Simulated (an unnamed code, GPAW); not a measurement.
# SrGe2N2 (model structure): what the settings do to the optical spectrum

Settings are changed, step by step, from a base run on SrGe2N2 (model structure). The structure is a model built here, which may or may not match a known phase. The cell is first relaxed with the unnamed code.

Program: GPAW 26.7.0. Level of theory: DFT, revPBE, plane-wave PAW (GPAW data sets), scalar-relativistic, RPA, optical limit. Results are calculated unless marked as measured.

## Step 1: Starting point

The cell holds 5 atoms: 1 Sr, 2 Ge and 2 N. Its edges and angles: a = 3.316 Å, b = 3.316 Å, c = 34.551 Å, α = 90.0°, β = 90.0°, γ = 120.0°. All Pb replaced by Ge in a single layer of SrPb2N2. Vacuum lies along c. The height across the vacuum is the one that the program set for its solve, not the one typed.

## Step 2: Relaxation

Spectra hang on bond lengths, so the cell is first brought to its minimum.

This step: DFT, revPBE, plane-wave PAW, default files, scalar-relativistic, relaxation (unnamed code).

input.yaml reads:

```yaml
crystal:
  lattice:
    - [3.31588164, 0.0, 0.0]
    - [-1.65794083, 2.87163774, 0.0]
    - [0.0, 0.0, 21.80736046]
  atoms:
    - { symbol: Sr, position: [0.66666667, 0.33333333, 0.5] }
    - { symbol: Ge, position: [0.0, 0.0, 0.37675559] }
    - { symbol: Ge, position: [0.33333333, 0.66666667, 0.62324441] }
    - { symbol: "N", position: [0.0, 0.0, 0.5693764] }
    - { symbol: "N", position: [0.33333333, 0.66666667, 0.4306236] }
  periodic: [true, true, false]
kpoints:
  mp_grid: { grid: [8, 8, 1] }
scf:
  occupations: { method: fermi_dirac, width: 0.05 }
hamiltonian:
  xc: revpbe
output:
  forces: true
  stress: true
  write_density: true
  write_potential: true
  elf: true
  volumetric_format: npy
relax:
  f_tol: 0.02
  max_steps: 50
  cell: {}
```

Run with:

```sh
$ dft run input.yaml --threads 1 --pin off --max-ram 4096MiB --backend cpu --events-out ev --progress --plain --runs-dir out
```

Numbers of over 12 decimals in the logs are rounded to 6 here.

Output:

```text
[...]
cell:  # Å, volume = 328.5013 Å³
    - [3.313415, 5.769207147652801e-9, 0]
    - [-1.656707, 2.869501, 0]
    - [0, 0, 34.550541]
  atoms:
    - { symbol: Sr, position: [0.666667, 0.333333, 0.315586] }
    - { symbol: Ge, position: [-8.382965923077884e-18, -2.2333204399096055e-17, 0.233389] }
    - { symbol: Ge, position: [0.333333, 0.666667, 0.397783] }
    - { symbol: N, position: [-5.862052013694861e-18, -2.4854118293273988e-17, 0.366290] }
    - { symbol: N, position: [0.333333, 0.666667, 0.264883] }
[key lines of the parts left out:]
SCF converged after 7 iterations
Free energy (F): -12917.643695 eV
Fermi energy:    -4.653376 eV
P = ½ c Tr σ = 0.0212 N/m
```

Run time: 38 s. Hardware: 1 thread of Arm Neoverse V2, shared host; peak memory 0.54 GiB.

With the open boundary the program solves in a cell lengthened to 34.6 Å along the normal; volumes below are of that cell.

Step by step:

```tsv
step	energy less that of the first step (eV)	largest force component (eV/Å)	volume (Å³)
1	0.0000	2.0884	328.99
2	-0.4051	0.2829	334.49
3	-0.3714	0.7830	322.88
4	-0.4289	0.0027	328.92
5	-0.4291	0.0042	328.50
6*	-0.4290	0.0042	328.50
```

Relaxation steps marked * repeat the geometry before them on a plane-wave basis chosen anew for their cell, so energy and pressure can jump there. Relaxation step 3 was tried and not accepted.

The run keeps the 12 symmetry operations that it works with, so distortions that break them were not tested.

```tsv
cell as run	before	after	change
a (Å)	3.316	3.313	-0.1 %
b (Å)	3.316	3.313	-0.1 %
```

The atoms that moved most (Å, along periodic axes as changes of fractional coordinates times the final cell, across vacuum about the mean position):

```tsv
atom	dx	dy	dz	length
N4	0.000	0.000	0.239	0.239
N5	0.000	0.000	-0.239	0.239
Ge2	0.000	0.000	-0.152	0.152
Ge3	0.000	0.000	0.152	0.152
```

Final coordinates:

```
Sr Ge N
1.0
     3.31341    0.00000    0.00000
    -1.65671    2.86950    0.00000
     0.00000    0.00000   34.55054
Sr Ge N
1 2 2
Direct
  0.66667 0.33333 0.31559
  0.00000 0.00000 0.23339
  0.33333 0.66667 0.39778
  0.00000 0.00000 0.36629
  0.33333 0.66667 0.26488
```

The relaxation ends with a largest force component of 0.0042 eV/Å.

## Step 3: Ground state

First the ground state: is it a metal or has it a gap?

This step: DFT, revPBE, plane-wave PAW (GPAW data sets), scalar-relativistic, ground state (GPAW 26.7.0).

The cell differs from the one that the last finished run ended in (c 34.551 → 21.807 Å).

gs.py reads:

```python
from ase import Atoms
from ase.dft.bandgap import bandgap
from gpaw import GPAW, PW, FermiDirac

atoms = Atoms(['Sr', 'Ge', 'Ge', 'N', 'N'],
              cell=[[3.31341462, 0.00000001, 0.00000000],
                    [-1.65670731, 2.86950123, 0.00000000],
                    [0.00000000, 0.00000000, 21.80736046]],
              scaled_positions=[[0.66666667, 0.33333333, 0.50000000],
                                [1.00000000, 1.00000000, 0.36977088],
                                [0.33333333, 0.66666667, 0.63022912],
                                [1.00000000, 1.00000000, 0.58033182],
                                [0.33333333, 0.66666667, 0.41966818]],
              pbc=[True, True, False])
atoms.calc = GPAW(mode=PW(400), xc='revPBE', kpts={'size': (8, 8, 1), 'gamma': True},
                  occupations=FermiDirac(0.05), maxiter=150, txt='gs.txt')
print('energy (eV)', atoms.get_potential_energy())
print('Fermi level (eV)', atoms.calc.get_fermi_level())
print('valence electrons', atoms.calc.get_number_of_electrons())
print('gap (eV)', bandgap(atoms.calc, output=None)[0])
print('direct gap (eV)', bandgap(atoms.calc, direct=True, output=None)[0])
atoms.calc.write('gs.gpw')
```

Run with:

```sh
$ OMP_NUM_THREADS=1 python gs.py
```

Output:

```text
__  _  _
 | _ |_)|_||  |
 |__||  | ||/\| - 26.7.0

Versions:
  Python: 3.12.14
  ASE:    3.29.0
  Numpy:  2.5.5
  Scipy:  1.18.1
  Libxc:  7.0.0

Input parameters:
  mode=PW(ecut=400.0),
  kpts=MonkhorstPack(size=(8, 8, 1), gamma=True),
  maxiter=150,
  occupations=Occupations(name='fermi-dirac', width=0.05, fixmagmom=False),
  xc=XC(name='revPBE')

Diagonalizing LCAO Hamiltonian
Converting LCAO to pw mode

        Ge
[...]
|         19 |         4.847 |     0.000 |
|         20 |         4.848 |     0.000 |

Gap: 1.570 eV
Transition (v -> c):
  (s=0, k=0, n=13, [0.00, 0.00, 0.00]) -> (s=0, k=33, n=14, [0.50, 0.50, 0.00])
Direct/indirect transitions are different
Direct gap: 1.695 eV
Transition at: (s=0, k=0, n=13, [0.00, 0.00, 0.00])
vacuum-level: 4.856  # V

--- standard output ---
energy (eV) -22.827867
Fermi level (eV) 0.149191
valence electrons 28.0
gap (eV) 1.570079
direct gap (eV) 1.695220
[key lines of the parts left out:]
Converged in 12 steps
Free energy:     -22.827867
dipole moment: (10.072436, 16.293436, 0.001402)  # |e|*Ang
```

Read-outs, printed or worked out from the files:

```
energy                 : -22.83 eV
Fermi energy           : 0.1492 eV
gap on the k-mesh      : 1.570 eV
direct gap on the mesh : 1.695 eV
electrons              : 28
```

There is a gap, 1.57 eV on this mesh (points off the mesh can give less), so no carriers' term is needed.

## Step 4: Bands for the response

At the fixed density, many empty bands are solved on the mesh of the response, since the spectrum sums over them.

This step: DFT, revPBE, plane-wave PAW (GPAW data sets), scalar-relativistic, bands at fixed density (GPAW 26.7.0).

nscf.py reads:

```python
from ase.dft.bandgap import bandgap
from gpaw import GPAW, FermiDirac

calc = GPAW('gs.gpw').fixed_density(kpts={'size': (14, 14, 1), 'gamma': True}, nbands=64, convergence={'bands': 58},
                                    occupations=FermiDirac(0.001), txt='nscf.txt')
print('gap (eV)', bandgap(calc, output=None)[0])
print('direct gap (eV)', bandgap(calc, direct=True, output=None)[0])
print('top band over the Fermi level (eV)', min(calc.get_eigenvalues(kpt=k)[57] for k in range(len(calc.get_ibz_k_points()))) - calc.get_fermi_level())
calc.write('full.gpw', mode='all')
```

Run with:

```sh
$ OMP_NUM_THREADS=1 python nscf.py
```

Output:

```text
Diagonalizing LCAO Hamiltonian
Converting LCAO to pw mode
convergence criteria:
- Maximum integral of absolute [eigenst]ate change: 4e-08 eV^2 / valence electron
maximum number of iterations: 150

SCF iterations
|iter     |      energy | eigst |  dens |
|iter:   1||             | +3.47 |       |
|iter:   2||             | +2.17 |       |
|iter:   3||             | +1.06 |       |
[...]
|iter:  18||             | -7.28 |       |
|iter:  19||             | -7.32 |       |
|iter:  20||             | -7.43c|       |
SCF steps: 20
  __  _  _
 | _ |_)|_||  |
 |__||  | ||/\| - 26.7.0

Versions:
  Python: 3.12.14
  ASE:    3.29.0
  Numpy:  2.5.5
  Scipy:  1.18.1
  Libxc:  7.0.0

Input parameters:
  mode=PW(ecut=400.0),
  convergence={'bands': 58},
  gpts=array([ 16,  16, 105]),
  kpts=MonkhorstPack(size=(14, 14, 1), gamma=True),
  maxiter=150,
  nbands=64,
  occupations=Occupations(name='fermi-dirac', width=0.001, fixmagmom=False),
  parallel={},
  xc=XC(name='revPBE')

--- standard output ---
gap (eV) 1.570079
direct gap (eV) 1.695220
top band over the Fermi level (eV) 19.111071
```

## Step 5: Dielectric function, RPA

Local fields let the induced charge screen the field inside the cell, which as a rule lowers ε, most along directions where the density is uneven.

This step: DFT, revPBE, plane-wave PAW (GPAW data sets), scalar-relativistic, RPA, optical limit (GPAW 26.7.0).

df.py reads:

```python
from gpaw.response.df import DielectricFunction

df = DielectricFunction('full.gpw', frequencies={'type': 'nonlinear', 'domega0': 0.03, 'omega2': 8},
                        ecut=50,
                        eta=0.2,
                        nbands=58,
                        truncation='2D',
                        txt='df.txt')
for direction in ['x', 'z']:
    df.get_polarizability(xc='RPA', direction=direction, filename=f'df_{direction}.csv')
```

Run with:

```sh
$ OMP_NUM_THREADS=1 python df.py
```

Output:

```text
Using integrator: PointIntegrator
NonLinearFrequencyDescriptor(from 0.000 to 57.067 eV, 482 points)
Nonperiodic BCs:  [False False  True]
Using integrator: PointIntegrator
NonLinearFrequencyDescriptor(from 0.000 to 57.067 eV, 482 points)
Nonperiodic BCs:  [False False  True]

Calculating chi0 body with:
    Ground state adapter containing:
    Number of spins: 1
    Number of kpoints: 196
    Number of irreducible kpoints: 100
    Number of completely occupied states: 14
    Number of partially occupied states: 14

    Linear response parametrization:
    q_c: [0.0, 0.0, 0.0]
[...]
Calculating chi0 optical extensions with:
    Ground state adapter containing:
    Number of spins: 1
    Number of kpoints: 196
    Number of irreducible kpoints: 100
    Number of completely occupied states: 14
    Number of partially occupied states: 14

    Linear response parametrization:
    Number of frequency points: 482
    Planewave cutoff: 50.0
    Number of bands: 58
    Number of planewaves: 151
    Broadening (eta): 0.2
Integrating chi0 head and wings.

Symmetries of q_c:
    Direct symmetries (Uq -> q): 1
    Indirect symmetries (TUq -> q): 1
In total 2 allowed symmetries.

100 groups of equivalent kpoints. 48.979592% reduction.

Integral kind: spectral function wings
```

This step gave:

| Quantity | Value |
| --- | --- |
| static polarisability along x | 5.422 Å |

The absorbance of the free sheet, E ∥ x has structure finer than the step of the table below, so its rows give means over 0.5 eV, whole bins alone (the curve runs from 0 to 19.1 eV). Peaks (eV: height): 3.89: 19.5, 4.89: 21.1, 6.60: 19.5.

Sum at mesh points, not converged in k; values under the direct gap are tails of Lorentzian lines. The absorbance of the free sheet, E ∥ x by photon energy; means over each step:

```tsv
photon energy (eV)	absorbance of the free sheet, E ∥ x (%)
0.5	0.0204
1.0	0.0869
1.5	0.250
2.0	0.731
2.5	2.45
3.0	7.80
3.5	14.3
4.0	18.4
4.5	18.3
5.0	20.0
5.5	18.8
6.0	17.9
6.5	18.3
7.0	16.8
7.5	14.1
8.0	11.6
8.5	10.1
9.0	9.14
9.5	9.72
10.0	8.43
10.5	6.89
11.0	5.39
11.5	5.13
12.0	5.26
12.5	4.99
13.0	4.76
13.5	5.03
14.0	4.96
14.5	4.58
15.0	5.28
15.5	5.87
16.0	5.50
16.5	5.01
17.0	4.51
17.5	4.20
18.0	4.24
18.5	4.49
```

## Step 6: Local-field cutoff, 130 eV

The size of the dielectric matrix is changed.

df.py reads:

```python
from gpaw.response.df import DielectricFunction

df = DielectricFunction('full.gpw', frequencies={'type': 'nonlinear', 'domega0': 0.03, 'omega2': 8},
                        ecut=130,
                        eta=0.2,
                        nbands=58,
                        truncation='2D',
                        txt='df.txt')
for direction in ['z']:
    df.get_polarizability(xc='RPA', direction=direction, filename=f'df_{direction}.csv')
```

Run with:

```sh
$ OMP_NUM_THREADS=1 python df.py
```

Output:

```text
Using integrator: PointIntegrator
NonLinearFrequencyDescriptor(from 0.000 to 57.067 eV, 482 points)
Nonperiodic BCs:  [False False  True]
Using integrator: PointIntegrator
NonLinearFrequencyDescriptor(from 0.000 to 57.067 eV, 482 points)
Nonperiodic BCs:  [False False  True]

Calculating chi0 body with:
    Ground state adapter containing:
    Number of spins: 1
    Number of kpoints: 196
    Number of irreducible kpoints: 100
    Number of completely occupied states: 14
    Number of partially occupied states: 14

    Linear response parametrization:
    q_c: [0.0, 0.0, 0.0]
[...]
Calculating chi0 optical extensions with:
    Ground state adapter containing:
    Number of spins: 1
    Number of kpoints: 196
    Number of irreducible kpoints: 100
    Number of completely occupied states: 14
    Number of partially occupied states: 14

    Linear response parametrization:
    Number of frequency points: 482
    Planewave cutoff: 130.0
    Number of bands: 58
    Number of planewaves: 671
    Broadening (eta): 0.2
Integrating chi0 head and wings.

Symmetries of q_c:
    Direct symmetries (Uq -> q): 1
    Indirect symmetries (TUq -> q): 1
In total 2 allowed symmetries.

100 groups of equivalent kpoints. 48.979592% reduction.

Integral kind: spectral function wings
```

The Im polarisability per area has structure finer than the step of the table below, so its rows give means over 0.5 eV, whole bins alone (the curve runs from 0 to 19.1 eV). Peaks (eV: height): base run 14.22: 0.826; local-field cutoff, 130 eV 14.22: 0.850.

The runs together. Table of Im polarisability per area by photon energy; means over each step:

```tsv
photon energy (eV)	base run (Å)	local-field cutoff, 130 eV (Å)
0.5	0.00130	0.00127
1.0	0.00310	0.00303
1.5	0.00832	0.00805
2.0	0.0213	0.0204
2.5	0.0251	0.0242
3.0	0.0397	0.0385
3.5	0.0698	0.0680
4.0	0.0805	0.0802
4.5	0.0776	0.0789
5.0	0.0924	0.0923
5.5	0.118	0.118
6.0	0.152	0.151
6.5	0.189	0.188
7.0	0.188	0.188
7.5	0.210	0.209
8.0	0.186	0.187
8.5	0.160	0.162
9.0	0.151	0.153
9.5	0.141	0.143
10.0	0.175	0.175
10.5	0.213	0.212
11.0	0.270	0.269
11.5	0.320	0.319
12.0	0.383	0.382
12.5	0.417	0.414
13.0	0.574	0.569
13.5	0.621	0.608
14.0	0.745	0.743
14.5	0.760	0.778
15.0	0.679	0.680
15.5	0.683	0.679
16.0	0.666	0.663
16.5	0.676	0.672
17.0	0.770	0.766
17.5	0.757	0.757
18.0	0.769	0.766
18.5	0.772	0.766
```

## Step 7: Scissors of 2 eV

A scissors shift moves all empty bands up rigidly, as a cheap stand-in for the quasiparticle correction.

df.py reads:

```python
from gpaw.response.df import DielectricFunction

df = DielectricFunction('full.gpw', frequencies={'type': 'nonlinear', 'domega0': 0.03, 'omega2': 8},
                        ecut=50,
                        eta=0.2,
                        nbands=58,
                        truncation='2D',
                        eshift=2,
                        txt='df.txt')
for direction in ['x']:
    df.get_polarizability(xc='RPA', direction=direction, filename=f'df_{direction}.csv')
```

Run with:

```sh
$ OMP_NUM_THREADS=1 python df.py
```

Output:

```text
Using integrator: PointIntegrator
NonLinearFrequencyDescriptor(from 0.000 to 57.067 eV, 482 points)
Nonperiodic BCs:  [False False  True]
Using integrator: PointIntegrator
NonLinearFrequencyDescriptor(from 0.000 to 57.067 eV, 482 points)
Nonperiodic BCs:  [False False  True]

Calculating chi0 body with:
    Ground state adapter containing:
    Number of spins: 1
    Number of kpoints: 196
    Number of irreducible kpoints: 100
    Number of completely occupied states: 14
    Number of partially occupied states: 14

    Linear response parametrization:
    q_c: [0.0, 0.0, 0.0]
[...]
Calculating chi0 optical extensions with:
    Ground state adapter containing:
    Number of spins: 1
    Number of kpoints: 196
    Number of irreducible kpoints: 100
    Number of completely occupied states: 14
    Number of partially occupied states: 14

    Linear response parametrization:
    Number of frequency points: 482
    Planewave cutoff: 50.0
    Number of bands: 58
    Number of planewaves: 151
    Broadening (eta): 0.2
Integrating chi0 head and wings.

Symmetries of q_c:
    Direct symmetries (Uq -> q): 1
    Indirect symmetries (TUq -> q): 1
In total 2 allowed symmetries.

100 groups of equivalent kpoints. 48.979592% reduction.

Integral kind: spectral function wings
```

This step gave:

| Quantity | Value |
| --- | --- |
| static polarisability along x | 3.885 Å |

The absorbance of the free sheet has structure finer than the step of the table below, so its rows give means over 0.5 eV, whole bins alone (the curve runs from 0 to 19.1 eV). Peaks (eV: height): base run 3.89: 19.5, 4.89: 21.1, 6.60: 19.5; scissors of 2 eV 5.92: 26.6, 6.87: 27.1, 8.58: 24.2.

The runs together. Absorbance of the free sheet against photon energy; means over each step:

```tsv
photon energy (eV)	base run (%)	scissors of 2 eV (%)
0.5	0.0204	0.00591
1.0	0.0869	0.0232
1.5	0.250	0.0555
2.0	0.731	0.109
2.5	2.45	0.198
3.0	7.80	0.353
3.5	14.3	0.669
4.0	18.4	1.53
4.5	18.3	4.34
5.0	20.0	12.2
5.5	18.8	20.6
6.0	17.9	25.1
6.5	18.3	24.3
7.0	16.8	25.8
7.5	14.1	24.0
8.0	11.6	22.6
8.5	10.1	22.8
9.0	9.14	20.8
9.5	9.72	17.4
10.0	8.43	14.3
10.5	6.89	12.3
11.0	5.39	11.1
11.5	5.13	11.6
12.0	5.26	10.1
12.5	4.99	8.27
13.0	4.76	6.44
13.5	5.03	6.08
14.0	4.96	6.19
14.5	4.58	5.85
15.0	5.28	5.57
15.5	5.87	5.86
16.0	5.50	5.79
16.5	5.01	5.32
17.0	4.51	6.07
17.5	4.20	6.71
18.0	4.24	6.28
18.5	4.49	5.71
```

The static polarisability goes from 5.42 to 3.89 Å.

## Step 8: Fewer bands

Transitions reach only as high as the empty bands summed, and the bands left out also lower the static response.

df.py, as its differences from that of step 7:

```diff
@@ -5,5 +5,4 @@
                         eta=0.2,
-                        nbands=58,
+                        nbands=28,
                         truncation='2D',
-                        eshift=2,
                         txt='df.txt')
```

Run with:

```sh
$ OMP_NUM_THREADS=1 python df.py
```

Output:

```text
Using integrator: PointIntegrator
NonLinearFrequencyDescriptor(from 0.000 to 44.848 eV, 451 points)
Nonperiodic BCs:  [False False  True]
Using integrator: PointIntegrator
NonLinearFrequencyDescriptor(from 0.000 to 44.848 eV, 451 points)
Nonperiodic BCs:  [False False  True]

Calculating chi0 body with:
    Ground state adapter containing:
    Number of spins: 1
    Number of kpoints: 196
    Number of irreducible kpoints: 100
    Number of completely occupied states: 14
    Number of partially occupied states: 14

    Linear response parametrization:
    q_c: [0.0, 0.0, 0.0]
[...]
Calculating chi0 optical extensions with:
    Ground state adapter containing:
    Number of spins: 1
    Number of kpoints: 196
    Number of irreducible kpoints: 100
    Number of completely occupied states: 14
    Number of partially occupied states: 14

    Linear response parametrization:
    Number of frequency points: 451
    Planewave cutoff: 50.0
    Number of bands: 28
    Number of planewaves: 151
    Broadening (eta): 0.2
Integrating chi0 head and wings.

Symmetries of q_c:
    Direct symmetries (Uq -> q): 1
    Indirect symmetries (TUq -> q): 1
In total 2 allowed symmetries.

100 groups of equivalent kpoints. 48.979592% reduction.

Integral kind: spectral function wings
```

Numbers from this step:

```
static polarisability along x : 5.278 Å
```

The runs together. Table of absorbance of the free sheet by photon energy; read off at these points:

```tsv
photon energy (eV)	base run (%)	fewer bands (%)
0.00	0	0
0.50	0.0185	0.0184
1.00	0.0834	0.0828
1.50	0.239	0.237
2.00	0.697	0.689
2.50	2.16	2.14
3.00	7.74	7.64
3.50	14.1	14.0
3.89	19.5	19.5
4.00	18.9	18.9
4.50	18.0	18.0
4.89	21.0	21.0
5.00	20.5	20.5
5.50	18.7	18.8
6.00	18.1	-
6.50	19.0	-
6.60	19.5	-
7.00	16.6	-
7.50	14.0	-
8.00	11.5	-
8.50	10.1	-
9.00	8.93	-
9.50	9.88	-
10.00	8.46	-
10.50	7.07	-
11.00	5.38	-
11.50	5.05	-
12.00	5.24	-
12.50	5.00	-
13.00	4.77	-
13.50	5.02	-
14.00	5.00	-
14.50	4.63	-
15.00	5.31	-
15.50	5.90	-
16.00	5.55	-
16.50	5.06	-
17.00	4.58	-
17.50	4.21	-
18.00	4.22	-
18.50	4.47	-
19.00	4.97	-
```

The static polarisability goes from 5.42 to 5.28 Å.

(Part 1 of 2 ends here.)

[Machine, clock and banner lines and Python warnings are left out of the logs.]

[Logs are printed without paths, hosts, clocks, repeated set-up lines and the standing remarks that a program may print on its own settings, such as how far it seeks lower states.]

[Hosts, paths, dates, database ids (printed as entryN), source tags and the programs' standing remarks are cut or masked in the printed files.]
